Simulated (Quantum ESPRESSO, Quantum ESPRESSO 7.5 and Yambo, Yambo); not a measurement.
**ZrS2 (P-3m1): G0W0 with Yambo, start to end**

Wanted: ground state, empty states, screening and self-energy for ZrS2 (P-3m1).

Program: Quantum ESPRESSO 7.5 and Yambo 5.3.0. Level of theory: PBE and many-body steps on it, plane waves. Results are calculated unless marked as measured.

**The experiments to reproduce.**

- Gap 1.68 eV: fundamental indirect gap, quoted from earlier experiment; bulk crystal (quoted in “Stress-Tuned Optical Transitions in Layered 1T-MX2 (M= Hf, Zr, Sn; X= S, Se) Crystals”, 2022, arxiv:2210.12074).

## 1. Starting point

It takes space group P-3m1 (No. 164, trigonal). Conventional cell: a = 3.691 Å, b = 3.691 Å, c = 6.041 Å, α = 90.00°, β = 90.00°, γ = 120.00°. Nearest to Zr lie 6 S at 2.57 Å. Nearest to S lie 3 Zr at 2.57 Å. Farther neighbours and most contacts between anions are not listed.

The cell and positions are those that the Materials Project relaxed with its own functionals (PBE, PBE+U or r2SCAN), kept fixed.

## 2. Ground state

This step: Quantum ESPRESSO 7.5; DFT, PBE, plane waves, norm-conserving pseudopotentials.

The ground-state density comes first.

Input file pw.in:

```
&control
  calculation = 'scf'
  prefix = 'x'
  outdir = 'o'
  pseudo_dir = 'pseudo'
/
&system
  ibrav = 0
  nat = 3
  ntyp = 2
  ecutwfc = 58.0
  nbnd = 17
  force_symmorphic = .true.
/
&electrons
  conv_thr = 1e-10
  electron_maxstep = 80
  mixing_beta = 0.5
/
ATOMIC_SPECIES
  Zr 91.224 Zr.upf
  S 32.06 S.upf
CELL_PARAMETERS angstrom
  3.6913825498 0.0000000000 0.0000000000
  -1.8456912749 3.1968310632 0.0000000000
  0.0000000000 0.0000000000 6.0410770100
ATOMIC_POSITIONS crystal
  Zr 0.0000000000 0.0000000000 0.0000000000
  S 0.6666666667 0.3333333333 0.7620900300
  S 0.3333333333 0.6666666667 0.2379099700
K_POINTS automatic
  6 6 4 0 0 0
```

The run is started by

```console
OMP_NUM_THREADS=1 mpirun -n 4 pw.x -nk 4 -in pw.in > pw.out
```

Output:

```text
Program PWSCF v.7.5 starts

     This program is part of the open-source Quantum ESPRESSO suite
     for quantum simulation of materials; please cite
         "P. Giannozzi et al., J. Phys.:Condens. Matter 21 395502 (2009);
         "P. Giannozzi et al., J. Phys.:Condens. Matter 29 465901 (2017);
         "P. Giannozzi et al., J. Chem. Phys. 152 154105 (2020);
     in publications or presentations arising from this work. More details at
     Message from routine setup:
     using ibrav=0 with symmetry is DISCOURAGED, use correct ibrav instead

     G-vector sticks info

     bravais-lattice index     =            0
     lattice parameter (alat)  =       6.9757  a.u.
     unit-cell volume          =     481.0827 (a.u.)^3
     number of atoms/cell      =            3
     number of atomic types    =            2
     number of electrons       =        24.00
     number of Kohn-Sham states=           17
     kinetic-energy cutoff     =      58.0000  Ry
     charge density cutoff     =     232.0000  Ry
     scf convergence threshold =      1.0E-10
     mixing beta               =       0.5000
     number of iterations used =            8  plain     mixing
     Exchange-correlation= PBE
                           (   1   4   3   4   0   0   0)

     celldm(1)=   6.975702  celldm(2)=   0.000000  celldm(3)=   0.000000
     celldm(4)=   0.000000  celldm(5)=   0.000000  celldm(6)=   0.000000

     crystal axes: (cart. coord. in units of alat)
               a(1) = (   1.000000   0.000000   0.000000 )
               a(2) = (  -0.500000   0.866025   0.000000 )
               a(3) = (   0.000000   0.000000   1.636535 )

     reciprocal axes: (cart. coord. in units 2 pi/alat)
               b(1) = (  1.000000  0.577350 -0.000000 )
               b(2) = (  0.000000  1.154701  0.000000 )
               b(3) = (  0.000000 -0.000000  0.611047 )
     Pseudo is Norm-conserving + core correction, Zval = 12.0
     Generated using ONCVPSP code by D. R. Hamann
     Using radial grid of 1622 points,  6 beta functions with:
     Pseudo is Norm-conserving + core correction, Zval =  6.0
     Generated using ONCVPSP code by D. R. Hamann
     Using radial grid of 1146 points,  6 beta functions with:
     Zr               12.00    91.22400     Zr( 1.00)
     S                 6.00    32.06000     S ( 1.00)

     12 Sym. Ops., with inversion, found

   Cartesian axes

     site n.     atom                  positions (alat units)
         1        Zr     tau(   1) = (   0.0000000   0.0000000   0.0000000  )
         2        S      tau(   2) = (   0.5000000   0.2886751   1.2471871  )
         3        S      tau(   3) = (  -0.0000000   0.5773503   0.3893480  )

     number of k points=    24
                       cart. coord. in units 2pi/alat
        k(    1) = (   0.0000000   0.0000000   0.0000000), wk =   0.0138889
        k(    2) = (   0.0000000   0.0000000   0.1527618), wk =   0.0277778
        k(    3) = (   0.0000000   0.0000000  -0.3055235), wk =   0.0138889
        k(    4) = (   0.0000000   0.1924501   0.0000000), wk =   0.0833333
        k(    5) = (   0.0000000   0.1924501   0.1527618), wk =   0.0833333
        k(    6) = (   0.0000000   0.1924501  -0.3055235), wk =   0.0833333
        k(    7) = (   0.0000000   0.3849002   0.0000000), wk =   0.0833333
        k(    8) = (   0.0000000   0.3849002   0.1527618), wk =   0.0833333
        k(    9) = (   0.0000000   0.3849002  -0.3055235), wk =   0.0833333
        k(   10) = (   0.0000000  -0.5773503   0.0000000), wk =   0.0416667
     [... 12 further rows ...]
        k(   23) = (   0.0000000   0.3849002  -0.1527618), wk =   0.0833333
        k(   24) = (  -0.1666667   0.4811252  -0.1527618), wk =   0.1666667

     Dense  grid:    28651 G-vectors     FFT dimensions: (  36,  36,  60)

     Initial potential from superposition of free atoms

     starting charge      23.9976, renormalised to      24.0000
     Starting wfcs are   18 randomized atomic wfcs

     per-process dynamical memory:    28.0 Mb

     Self-consistent Calculation

     iteration #  1     ecut=    58.00 Ry     beta= 0.50

     Threshold (ethr) on eigenvalues was too large:
     Diagonalizing with lowered threshold

     total energy              =    -145.67525709 Ry
     estimated scf accuracy    <       0.20901673 Ry

     iteration #  2     ecut=    58.00 Ry     beta= 0.50

     total energy              =    -145.70442290 Ry
     estimated scf accuracy    <       0.09304371 Ry

     iteration #  3     ecut=    58.00 Ry     beta= 0.50

     total energy              =    -145.72834994 Ry
     estimated scf accuracy    <       0.01932147 Ry

     iteration #  4     ecut=    58.00 Ry     beta= 0.50

     total energy              =    -145.73063866 Ry
     estimated scf accuracy    <       0.00108359 Ry

     iteration #  5     ecut=    58.00 Ry     beta= 0.50

     total energy              =    -145.73077656 Ry
     estimated scf accuracy    <       0.00033441 Ry

     iteration #  6     ecut=    58.00 Ry     beta= 0.50

     total energy              =    -145.73081999 Ry
     estimated scf accuracy    <       0.00000647 Ry

     iteration #  7     ecut=    58.00 Ry     beta= 0.50

     total energy              =    -145.73082376 Ry
     estimated scf accuracy    <       0.00000258 Ry

     iteration #  8     ecut=    58.00 Ry     beta= 0.50

     total energy              =    -145.73082390 Ry
     estimated scf accuracy    <       0.00000053 Ry

     iteration #  9     ecut=    58.00 Ry     beta= 0.50

     total energy              =    -145.73082399 Ry
     estimated scf accuracy    <       0.00000001 Ry

     iteration # 10     ecut=    58.00 Ry     beta= 0.50

     total energy              =    -145.73082399 Ry
     estimated scf accuracy    <          5.0E-09 Ry

     iteration # 11     ecut=    58.00 Ry     beta= 0.50

     total energy              =    -145.73082399 Ry
     estimated scf accuracy    <          3.1E-10 Ry

     iteration # 12     ecut=    58.00 Ry     beta= 0.50

     total energy              =    -145.73082399 Ry
     estimated scf accuracy    <          1.6E-10 Ry

     iteration # 13     ecut=    58.00 Ry     beta= 0.50

     End of self-consistent calculation

          k = 0.0000 0.0000 0.0000 (  3633 PWs)   bands (ev):

   -42.5191 -20.5768 -20.4289 -20.4289  -6.0855  -4.6907   2.2840   3.7141
     3.7141   6.3994   6.3994   6.4410   8.0688   8.0688   8.9109  11.4832
    11.4833

          k = 0.0000 0.0000 0.1528 (  3598 PWs)   bands (ev):

   -42.5191 -20.5769 -20.4288 -20.4288  -6.0028  -4.8235   2.6438   3.7276
     3.7276   5.7143   6.3504   6.3504   8.0561   8.0561   9.1164  11.6219
    11.6219

          k = 0.0000 0.0000-0.3055 (  3616 PWs)   bands (ev):

   -42.5191 -20.5773 -20.4288 -20.4288  -5.8994  -4.9753   3.1707   3.7414
     3.7414   4.9202   6.3023   6.3023   8.0432   8.0432   9.2256  11.7687
    11.7687

          k = 0.0000 0.1925 0.0000 (  3585 PWs)   bands (ev):

     [... further k-points ...]

     highest occupied, lowest unoccupied level (ev):     6.4410    7.5104

!    total energy              =    -145.73082399 Ry
     estimated scf accuracy    <          7.3E-13 Ry

     The total energy is the sum of the following terms:
     one-electron contribution =     -55.21019482 Ry
     hartree contribution      =      35.42546201 Ry
     xc contribution           =     -32.72898944 Ry
     ewald contribution        =     -93.21710175 Ry

     convergence has been achieved in  13 iterations

     XML data file, charge density, pseudopotentials, collected wavefunctions

=------------------------------------------------------------------------------=
   JOB DONE.
=------------------------------------------------------------------------------=
```

Run time: 8.9 s. Hardware: 4 MPI ranks of Arm Neoverse V1, shared host; peak memory 0.26 GiB; 35 s of CPU time.

This step gave:

```yaml
total_energy: -1982.7689 eV
gap: 1.069 eV
k_of_the_valence_top: 0, 0, 0
k_of_the_conduction_bottom: 0, -0.5, -0.5
least_direct_gap: 1.628 eV
```

The gap is indirect, with the least direct gap 0.56 eV higher.

## 3. Bands along the symmetry lines

The cheap functional maps the bands first; the places of the edges decide which points the dearer methods must see.

Input file pw.in:

```
&control
  calculation = 'bands'
  prefix = 'x'
  outdir = 'o'
  pseudo_dir = 'pseudo'
/
&system
  ibrav = 0
  nat = 3
  ntyp = 2
  ecutwfc = 58.0
  nbnd = 18
  force_symmorphic = .true.
/
&electrons
  conv_thr = 1e-9
  electron_maxstep = 80
  diago_full_acc = .true.
  diago_thr_init = 5e-6
/
ATOMIC_SPECIES
  Zr 91.224 Zr.upf
  S 32.06 S.upf
CELL_PARAMETERS angstrom
  3.6913825498 0.0000000000 0.0000000000
  -1.8456912749 3.1968310632 0.0000000000
  0.0000000000 0.0000000000 6.0410770100
ATOMIC_POSITIONS crystal
  Zr 0.0000000000 0.0000000000 0.0000000000
  S 0.6666666667 0.3333333333 0.7620900300
  S 0.3333333333 0.6666666667 0.2379099700
K_POINTS crystal
  75
  0.00000000 0.00000000 0.00000000 1
  0.06250000 0.00000000 0.00000000 1
  0.12500000 0.00000000 0.00000000 1
  0.18750000 0.00000000 0.00000000 1
  0.25000000 0.00000000 0.00000000 1
  0.31250000 0.00000000 0.00000000 1
  0.37500000 0.00000000 0.00000000 1
  0.43750000 0.00000000 0.00000000 1
  0.50000000 0.00000000 0.00000000 1
  0.47916667 0.04166667 0.00000000 1
  0.45833333 0.08333333 0.00000000 1
  0.43750000 0.12500000 0.00000000 1
  0.41666666 0.16666666 0.00000000 1
  0.39583333 0.20833333 0.00000000 1
  0.37500000 0.25000000 0.00000000 1
  0.35416666 0.29166666 0.00000000 1
  0.33333333 0.33333333 0.00000000 1
  0.29166666 0.29166666 0.00000000 1
  0.25000000 0.25000000 0.00000000 1
  0.20833333 0.20833333 0.00000000 1
  0.16666666 0.16666666 0.00000000 1
  0.12500000 0.12500000 0.00000000 1
  0.08333333 0.08333333 0.00000000 1
  0.04166667 0.04166667 0.00000000 1
  0.00000000 0.00000000 0.00000000 1
  0.00000000 0.00000000 0.06250000 1
  0.00000000 0.00000000 0.12500000 1
  0.00000000 0.00000000 0.18750000 1
  0.00000000 0.00000000 0.25000000 1
  0.00000000 0.00000000 0.31250000 1
  0.00000000 0.00000000 0.37500000 1
  0.00000000 0.00000000 0.43750000 1
  0.00000000 0.00000000 0.50000000 1
  0.06250000 0.00000000 0.50000000 1
  0.12500000 0.00000000 0.50000000 1
  0.18750000 0.00000000 0.50000000 1
  0.25000000 0.00000000 0.50000000 1
  0.31250000 0.00000000 0.50000000 1
  0.37500000 0.00000000 0.50000000 1
  0.43750000 0.00000000 0.50000000 1
  0.50000000 0.00000000 0.50000000 1
  0.47916667 0.04166667 0.50000000 1
  0.45833333 0.08333333 0.50000000 1
  0.43750000 0.12500000 0.50000000 1
  0.41666666 0.16666666 0.50000000 1
  0.39583333 0.20833333 0.50000000 1
  0.37500000 0.25000000 0.50000000 1
  0.35416666 0.29166666 0.50000000 1
  0.33333333 0.33333333 0.50000000 1
  0.29166666 0.29166666 0.50000000 1
  0.25000000 0.25000000 0.50000000 1
  0.20833333 0.20833333 0.50000000 1
  0.16666666 0.16666666 0.50000000 1
  0.12500000 0.12500000 0.50000000 1
  0.08333333 0.08333333 0.50000000 1
  0.04166667 0.04166667 0.50000000 1
  0.00000000 0.00000000 0.50000000 1
  0.50000000 0.00000000 0.50000000 1
  0.50000000 0.00000000 0.43750000 1
  0.50000000 0.00000000 0.37500000 1
  0.50000000 0.00000000 0.31250000 1
  0.50000000 0.00000000 0.25000000 1
  0.50000000 0.00000000 0.18750000 1
  0.50000000 0.00000000 0.12500000 1
  0.50000000 0.00000000 0.06250000 1
  0.50000000 -0.00000000 0.00000000 1
  0.33333333 0.33333333 0.50000000 1
  0.33333333 0.33333333 0.43750000 1
  0.33333333 0.33333333 0.37500000 1
  0.33333333 0.33333333 0.31250000 1
  0.33333333 0.33333333 0.25000000 1
  0.33333333 0.33333333 0.18750000 1
  0.33333333 0.33333333 0.12500000 1
  0.33333333 0.33333333 0.06250000 1
  0.33333333 0.33333333 0.00000000 1
```

Output:

```text
[banner, memory and clock lines left out]
Program PWSCF v.7.5 starts

     Atomic positions and unit cell read from directory:
     o/x.save/

     Message from routine setup:
     using ibrav=0 with symmetry is DISCOURAGED, use correct ibrav instead

     G-vector sticks info

     bravais-lattice index     =            0
     lattice parameter (alat)  =       6.9757  a.u.
     unit-cell volume          =     481.0827 (a.u.)^3
     number of atoms/cell      =            3
     number of atomic types    =            2
     number of electrons       =        24.00
     number of Kohn-Sham states=           18
     kinetic-energy cutoff     =      58.0000  Ry
     charge density cutoff     =     232.0000  Ry
     Exchange-correlation= PBE
                           (   1   4   3   4   0   0   0)

     celldm(1)=   6.975702  celldm(2)=   0.000000  celldm(3)=   0.000000
     celldm(4)=   0.000000  celldm(5)=   0.000000  celldm(6)=   0.000000

     crystal axes: (cart. coord. in units of alat)
               a(1) = (   1.000000   0.000000   0.000000 )
               a(2) = (  -0.500000   0.866025   0.000000 )
               a(3) = (   0.000000   0.000000   1.636535 )

     reciprocal axes: (cart. coord. in units 2 pi/alat)
               b(1) = (  1.000000  0.577350 -0.000000 )
               b(2) = (  0.000000  1.154701  0.000000 )
               b(3) = (  0.000000 -0.000000  0.611047 )
     Pseudo is Norm-conserving + core correction, Zval = 12.0
     Generated using ONCVPSP code by D. R. Hamann
     Using radial grid of 1622 points,  6 beta functions with:
     Pseudo is Norm-conserving + core correction, Zval =  6.0
     Generated using ONCVPSP code by D. R. Hamann
     Using radial grid of 1146 points,  6 beta functions with:
     Zr               12.00    91.22400     Zr( 1.00)
     S                 6.00    32.06000     S ( 1.00)

     12 Sym. Ops., with inversion, found

   Cartesian axes

     site n.     atom                  positions (alat units)
         1        Zr     tau(   1) = (   0.0000000   0.0000000   0.0000000  )
         2        S      tau(   2) = (   0.5000000   0.2886751   1.2471871  )
         3        S      tau(   3) = (  -0.0000000   0.5773503   0.3893480  )

     number of k points=    75
                       cart. coord. in units 2pi/alat
        k(    1) = (   0.0000000   0.0000000   0.0000000), wk =   0.0266667
        k(    2) = (   0.0625000   0.0360844   0.0000000), wk =   0.0266667
        k(    3) = (   0.1250000   0.0721688   0.0000000), wk =   0.0266667
[...]
[... 63 further rows ...]
        k(   74) = (   0.3333333   0.5773503   0.0381904), wk =   0.0266667
        k(   75) = (   0.3333333   0.5773503   0.0000000), wk =   0.0266667

     Dense  grid:    28651 G-vectors     FFT dimensions: (  36,  36,  60)

     The potential is recalculated from file :
     o/x.save/charge-density

     Starting wfcs are   18 randomized atomic wfcs

     Band Structure Calculation

     End of band structure calculation

          k = 0.0000 0.0000 0.0000 (  3633 PWs)   bands (ev):

   -42.5191 -20.5768 -20.4289 -20.4289  -6.0855  -4.6907   2.2840   3.7141
     3.7141   6.3994   6.3994   6.4410   8.0688   8.0688   8.9109  11.4832
    11.4832  12.2539

          k = 0.0625 0.0361 0.0000 (  3615 PWs)   bands (ev):

   -42.5184 -20.5747 -20.4383 -20.4309  -6.0457  -4.7010   2.3372   3.6700
[...]
11.4636  12.4344

          k = 0.1250 0.0722 0.0000 (  3585 PWs)   bands (ev):

[...]
11.4327  12.9104

[...]
k = 0.3333 0.5774 0.0382 (  3576 PWs)   bands (ev):

[...]
11.4981  14.3450

          k = 0.3333 0.5774 0.0000 (  3576 PWs)   bands (ev):

   -42.4995 -20.5972 -20.5972 -20.5164  -4.8498  -4.8498   3.1773   3.2247
     3.2247   4.5111   4.5111   5.0699   8.6787   9.6648   9.6648  11.4796
    11.4796  14.3281

     XML data file, pseudopotentials, collected wavefunctions
```

The job ended after 8.2 s (4 MPI ranks; peak memory 0.22 GiB; 32 s of CPU time).

This step gave:

| Item | Value |
| --- | --- |
| gap | 1.023 eV |
| k of the valence top | 0.125, 0, 0 |
| k of the conduction bottom | 0.5, 0, 0.5 |
| least direct gap | 1.628 eV |

The gap is 1.023 eV, −0.046 eV from the run before at this level.

Electronic bands along the path, in eV, zero at the top of the highest filled band:

```
    point  band 9  band 10  band 11  band 12  band 13  band 14  band 15  band 16
        Γ   -2.77    -0.09    -0.09    -0.05     1.58     1.58     2.42     5.00
  halfway   -2.49    -2.42    -0.98    -0.36     1.49     2.70     3.02     4.84
        M   -2.45    -2.35    -1.65    -1.17     1.19     3.23     3.49     5.67
  halfway   -2.28    -2.11    -2.02    -1.46     1.86     3.17     3.26     5.02
        K   -3.26    -1.98    -1.98    -1.42     2.19     3.18     3.18     4.99
  halfway   -2.88    -2.19    -1.59    -0.46     1.93     2.45     3.32     4.43
        Γ   -2.77    -0.09    -0.09    -0.05     1.58     1.58     2.42     5.00
  halfway   -2.76    -0.77    -0.14    -0.14     1.57     1.57     2.63     5.13
        A   -2.75    -1.57    -0.18    -0.18     1.56     1.56     2.74     5.28
  halfway   -2.51    -2.06    -0.97    -0.66     1.41     2.74     3.30     4.44
        L   -2.56    -2.20    -0.97    -0.79     1.02     3.23     3.49     5.29
  halfway   -2.30    -2.24    -1.72    -1.08     1.65     3.18     3.21     4.97
        H   -3.04    -1.85    -1.75    -1.75     2.29     2.93     2.93     5.50
  halfway   -2.48    -1.84    -1.63    -0.64     2.09     2.18     3.47     4.65
        A   -2.75    -1.57    -0.18    -0.18     1.56     1.56     2.74     5.28
jump to L   -2.56    -2.20    -0.97    -0.79     1.02     3.23     3.49     5.29
  halfway   -2.51    -2.23    -1.20    -1.07     1.12     3.23     3.49     5.47
        M   -2.45    -2.35    -1.65    -1.17     1.19     3.23     3.49     5.67
jump to H   -3.04    -1.85    -1.75    -1.75     2.29     2.93     2.93     5.50
  halfway   -3.19    -1.86    -1.86    -1.62     2.24     3.05     3.05     5.24
        K   -3.26    -1.98    -1.98    -1.42     2.19     3.18     3.18     4.99
```

[end of part 1 of 3]

[Paths, hosts, dates, memory and timing lines, banners, echoed tables and standing remarks are left out of the program output.]

[Logs are printed without paths, hosts, clocks, repeated set-up lines and the standing remarks that a program may print on its own settings, such as how far it seeks lower states.]

[Runs of the session that timed out or met a known fault of the program may be left out.]

[Hosts, paths, dates, database ids (printed as entryN), source tags and the programs' standing remarks are cut or masked in the printed files.]
